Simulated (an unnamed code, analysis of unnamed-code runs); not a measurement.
# Na2MoO4 (Fd-3m):V_Na, thermodynamic levels from a 56-atom cell

Wanted: the transition levels of a vacancy in Na2MoO4 (Fd-3m), from a cell of 56 host atoms with 1 Na taken out.

Program: the unnamed code. Level of theory: place-levels on PBEsol runs: charge-transition levels and formation energies with image-charge correction and potential alignment at the atomic sites. Results are calculated unless marked as measured.

## Step 1: Set-up

The cell holds 55 atoms: 15 Na, 8 Mo and 32 O. Its edges and angles: a = 9.086 Å, b = 9.086 Å, c = 9.086 Å, α = 90.0°, β = 90.0°, γ = 90.0°. It derives from Na2MoO4 (space group Fd-3m). Nearest the centre at fractional (0.375, 0.625, 0.875): O24 at 2.39 Å, O33 at 2.39 Å, O43 at 2.39 Å, O53 at 2.39 Å, O29 at 2.39 Å, O49 at 2.39 Å, Na7 at 3.21 Å, Na4 at 3.21 Å.

Known beforehand: the electronic dielectric constant, 2.94, and the static one, 6.43, from a response run on this crystal (DFPT, PBEsol) at that run's own cell.

The cell's shortest repeat is 9.1 Å.

## Step 2: What was run first

A transition level is the Fermi level at which two charge states cost the same, so each charge needs its own total energy, at its own relaxed structure.

Random displacements of about 0.05 Å break the site symmetry at the start, so that the relaxation can reach a distorted minimum if there is one. Forces are taken at the zone centre alone. The cell holds 1 electron more than the neutral one, with a uniform background that keeps it neutral on the whole.

The sampling was tested on the host first: at the k-points planned (1x1x1 Gamma-centred) its energy lies 0.003 eV an atom from the dense-mesh value, under the bound of 0.02 eV set for this test; that bounds the host's error, not the defect's.

One state's input; the others differ in charge, spin, start and seed, and in occupations where the table says so.

Contents of qm1.relax_smeared/input.yaml:

```yaml
crystal:
  lattice:
    - [9.08573038, 0.0, 0.0]
    - [0.0, 9.08573038, 0.0]
    - [0.0, 0.0, 9.08573038]
  atoms:
    - { symbol: Na, position: [0.125, 0.125, 0.125] }
    - { symbol: Na, position: [0.125, 0.625, 0.625] }
    - { symbol: Na, position: [0.625, 0.125, 0.625] }
[... 1 atom line left out ...]
    - { symbol: Na, position: [0.125, 0.375, 0.375] }
[... 1 atom line left out ...]
    - { symbol: Na, position: [0.625, 0.375, 0.875] }
    - { symbol: Na, position: [0.625, 0.875, 0.375] }
[... 1 atom line left out ...]
    - { symbol: Na, position: [0.375, 0.875, 0.625] }
    - { symbol: Na, position: [0.875, 0.375, 0.625] }
[... 6 atom lines left out ...]
    - { symbol: Mo, position: [0.0, 0.5, 0.0] }
    - { symbol: Mo, position: [0.5, 0.0, 0.0] }
    - { symbol: Mo, position: [0.5, 0.5, 0.5] }
    - { symbol: Mo, position: [0.25, 0.25, 0.75] }
    - { symbol: Mo, position: [0.25, 0.75, 0.25] }
[... 1 atom line left out ...]
    - { symbol: Mo, position: [0.75, 0.75, 0.75] }
    - { symbol: O, position: [0.36275759, 0.36275759, 0.86275759] }
[... 4 atom lines left out ...]
    - { symbol: O, position: [0.38724241, 0.61275759, 0.61275759] }
[... 3 atom lines left out ...]
    - { symbol: O, position: [0.11275759, 0.61275759, 0.88724241] }
[... 9 atom lines left out ...]
    - { symbol: O, position: [0.63724241, 0.63724241, 0.86275759] }
    - { symbol: O, position: [0.13724241, 0.36275759, 0.63724241] }
[... 2 atom lines left out ...]
    - { symbol: O, position: [0.63724241, 0.86275759, 0.63724241] }
[... 1 atom line left out ...]
    - { symbol: O, position: [0.38724241, 0.88724241, 0.88724241] }
[... 3 atom lines left out ...]
    - { symbol: O, position: [0.36275759, 0.63724241, 0.13724241] }
[... 1 atom line left out ...]
    - { symbol: O, position: [0.86275759, 0.63724241, 0.63724241] }
  supercell: [1, 1, 1]
  defects: [{ vacancy: 13 }]
total_charge: -1
basis:
  ecutwfc: 420
  xc_grid: 2
hamiltonian:
  xc: pbesol
kpoints:
  mp_grid: { grid: [1, 1, 1] }
scf:
  occupations: { method: fermi_dirac, width: 0.01 }
  max_iter: 100
output:
  forces: true
  charged_corrections: { epsilon: 2.94, static_epsilon: 6.43 }
relax:
  f_tol: 0.01
  max_steps: 80
  random_displacement: { amplitude: 0.05, seed: 5384 }
checkpoint:
  write: "../qm1.relax_smeared.run"
  compress: false
  write_wavefunctions: true
  write_every: 100000
```

On the command line:

```sh
$ dft run input.yaml --threads 4 --pin off --max-ram 7536MiB --backend cpu --events-out ev --progress --plain --runs-dir out
```

The run of this state that the levels use, under PBEsol:

Contents of qm1.point/input.yaml:

```yaml
crystal:
  checkpoint: "../qm1.relax_smeared.run"
  host: checkpoint
total_charge: -1
basis:
  ecutwfc: 420
  xc_grid: 2
hamiltonian:
  xc: pbesol
kpoints:
  mp_grid: { grid: [1, 1, 1] }
scf:
  occupations: { method: fermi_dirac, width: 0.01 }
  max_iter: 100
output:
  forces: true
  eigenvalues: true
  charged_corrections:
    epsilon: 2.94
    static_epsilon: 6.43
    defect_position: [0.375, 0.625, 0.875]
  eigenstates: { localisation: true }
  populations: true
  band_densities: [{ bands: [v1, v1] }, { bands: [c1, c1] }]
  write_density: true
  write_potential: true
  volumetric_format: npy
  elf: true
checkpoint:
  read: "../qm1.relax_smeared.run"
  write: "../qm1.point.run"
  compress: false
  write_wavefunctions: false
  write_every: 100000
```

Relaxations under PBEsol at the zone centre alone; times on 4 threads of Arm Neoverse V2, shared host:

```
charge  moment (μB)  occupations    outcome  steps  largest displacement against the far atoms (Å)  time
    −1            0  fermi-dirac  converged      5                                            0.14  19 s
     0            1  fermi-dirac  converged      6                                            0.14  61 s
```

Single points under PBEsol at the zone centre alone; times on 4 threads of Arm Neoverse V2, shared host:

```
charge  moment (μB)  occupations    outcome   time
    −1            0  fermi-dirac  converged  3.5 s
     0            1  fermi-dirac  converged   13 s
```

Distances (Å) from the ideal centre to the nearest atoms after relaxation with PBEsol:

```
charge  moment (μB)      1.      2.      3.      4.      5.      6.
    −1            0  O 2.51  O 2.52  O 2.52  O 2.52  O 2.52  O 2.52
     0            1  O 2.51  O 2.51  O 2.51  O 2.51  O 2.51  O 2.51
```

## Step 3: place-levels, PBEsol

A charged cell interacts with its images and the background, and its potential has another zero than the host's. place-levels removes the first by a point-charge model, screened by the static dielectric constant since the ions have relaxed around the charge, and the second by comparing potentials at atoms far from the defect.

The host is a run of the defect-free crystal in the same cutoffs, grids and k-points, so that basis and sampling errors cancel in part in the differences. Its band edges come from a run of the primitive cell that searches the zone for them. Chemical potentials are energies per atom of Na (bcc), run with the same functional and cutoff.

Contents of levels.point.yaml:

```yaml
host:
  run: host.point.run
  levels_from: { run: edges.point.run }
states: [qm1.point.run, q0_M1.point.run]
geometry_from:
  qm1.point.run: qm1.relax_smeared.run
  q0_M1.point.run: q0_M1.relax_smeared.run
  host.point.run: host.relax.run
chemical_potentials:
  Na:
    energy: -1475.868162
    dataset: "<sha256 of the dataset>"
epsilon: 2.94
static_epsilon: 6.43
vertical:
  - { from: qm1.point.run, to: qm1.point_neutral.run }
```

On the command line:

```sh
$ dft place-levels levels.point.yaml -- --threads 4 --pin off --max-ram 7536MiB
```

Numbers of over 12 decimals in the logs are rounded to 6 here.

Log:

```text
[... repeated set-up lines and file paths are left out, and long positions are rounded to six places ...]
(0/-1) 0.285 eV above the valence edge, 4.164 eV under the conduction edge
formation energy of charge 0: +4.931 eV with the Fermi level at the valence edge
formation energy of charge -1: +5.216 eV with the Fermi level at the valence edge
vertical -1 to 0: no energy, since no alignment is typed
  the change from vertical[0].from (qm1.point.run) to vertical[0].to (qm1.point_neutral.run): by its potential at epsilon 2.94 it stands at 0.373 0.625 0.875, with an rms radius of about 6.3 Å (3.6 3.6 3.6 Å across the planes of the cell's vectors); [...]
  edges by pbesol of host.levels_from (edges.point.run), its mesh sampled to repeats of 32.12 Å (the valence edge -0.006 eV and the conduction edge -0.022 eV from those of the host's own run), gap 4.449 eV; the host is sampled to repeats of 9.09 Å
  the defect's cells are sampled to repeats of 9.09 Å, like sampling
  charge 0: +0.000 eV for its dipole among its images, +0.000 omitted
  states[1] (q0_M1.point.run): levels filled in part (TS 0.017 eV): its energy is of no whole electron's
  charge -1: -79290.0592 eV with its correction of +0.462 eV, at epsilon 6.43, aligned at sites: -0.1128 eV, mean over 29 atomic sites at or beyond 4.54 Å from the defect at [0.3750, 0.6250, 0.8750], with -0.000000 for the charge's moments and without [...]
  of states[1] (q0_M1.point.run): its only k-point is the zone centre, where a defect's energies can be off by tenths of an eV or more: see "From the zone centre to a mesh" in the quickstart; stability_check_not_made; [...]
  of states[0] (qm1.point.run): it parts from the run at its places by a charge that spreads by about 3.6 Å along one vector (1.6 Å or more is wide), by its potential at epsilon 2.94, taken for that of held ions (one typed too small widens it), where the cell [...]
  of vertical[0].from (qm1.point.run): its only k-point is the zone centre, where a defect's energies can be off by tenths of an eV or more: see "From the zone centre to a mesh" in the quickstart; [...]
  vertical[0].to (qm1.point_neutral.run): levels filled in part (TS 0.018 eV): its energy is of no whole electron's
  of vertical[0].to (qm1.point_neutral.run): its only k-point is the zone centre, where a defect's energies can be off by tenths of an eV or more: see "From the zone centre to a mesh" in the quickstart; seeded_moment_not_kept; stability_check_not_made
```

Wall time 0.19 s (4 threads of Arm Neoverse V2, shared host).

Levels between the charges placed, in eV above the valence top:

```
        gap (eV)  (0/−1)
PBEsol      4.45    0.28
```

Corrections by state:

```
charge  moment (μB)  image terms and alignment (eV)  band filling (eV)  ε used  over the lowest of its charge, as the program ranks them, band filling apart (eV)
     0          1.0                           0.000                  -       -                                                                              0.000
    −1          0.0                           0.462                  -    6.43                                                                              0.000
```

The charged structures listed were also run neutral, and place-levels reads from each pair, by the potential or the spins, how wide the charge is by which they differ; that can be the carrier of either run.

```
charge  rms radius (Å)  spread where it is widest against the cell (Å)  wide from (Å)  reading
    −1             6.3                                            3.62           1.57     wide
```

The neutral runs of these pairs need not share the spin of the lowest neutral state, and very wide values only mean spread over the cell.

From the program's caveats on the states, each cut to its opening words:

- charge 0 (1 μB), −1: its only k-point is the zone centre, where a defect's energies can be off by tenths of an eV or more
- charge 0 (1 μB): flagged: stability check not made
- charge −1: it parts from the run at its places by a charge that spreads by about 3.6 Å along one vector (1.6 Å or more is wide), by its potential at epsilon 2.94, taken [...]

Chemical potentials of the elements' reference phases, run alike. Formation energies (elemental references), with the Fermi level at the valence top and at the conduction bottom (gap 4.45 eV):

```
charge  at valence top (eV)  at conduction bottom (eV)  correction included (eV)
     0                 4.93                       4.93                      0.00
    −1                 5.22                       0.77                      0.46
```

(Fermi level (eV), lowest formation energy (eV)): (0.00, 4.93), (0.40, 4.81), (0.81, 4.41), (1.21, 4.00), (1.62, 3.60), (2.02, 3.20), (2.43, 2.79), (2.83, 2.38), (3.24, 1.98), (3.64, 1.58), (4.04, 1.17), (4.45, 0.77)

## Step 4: Results

- gap of the host: 4.45 eV (PBEsol)
- level (0/minus 1): 0.28 eV above the valence top
- lowest of the charges placed, just above the valence top (0.02 eV): 0
- lowest of the charges placed, just below the conduction bottom (0.02 eV): −1
- lowest formation energy at mid-gap of the charges run, elemental references: 2.99 eV

**Reading.** Of the charges placed (−1 and 0), the lowest changes at 0.28 eV (0/−1) above the valence top, in a gap of 4.45 eV. (0/−1) lies nearer to a band edge than the share of the finite-size correction in it (0.46 eV), and that correction holds for a localised charge alone. Charges above 0 and below −1 were not placed, so these runs say nothing of levels that involve them. States placed: 0 at 1 μB; −1 at 0 μB. Other spin states or structures, where not listed, weren't placed. Keep in mind: sampling at the zone centre alone can move energies of charged and open-shell states by tenths of an eV or more in cells of this size; PBEsol makes the gap too small and tends to spread out bound carriers; where a gas molecule sets a chemical potential or the host's formation energy, its binding is uncorrected.

[Logs are printed without paths, hosts, clocks, repeated set-up lines and the standing remarks that a program may print on its own settings, such as how far it seeks lower states.]

[Hosts, paths, dates, database ids (printed as entryN), source tags and the programs' standing remarks are cut or masked in the printed files.]

[Where a table of states has a column of steps, it counts the stored structures, which are thinned; the runs took as many ionic steps or more.]

[A defect's name tells the site on which it was built; relaxed atoms can leave that site.]

[For some hosts the program warned that the k-mesh of the response run may be too coarse for force constants and the static dielectric constant; such warnings are not shown here.]
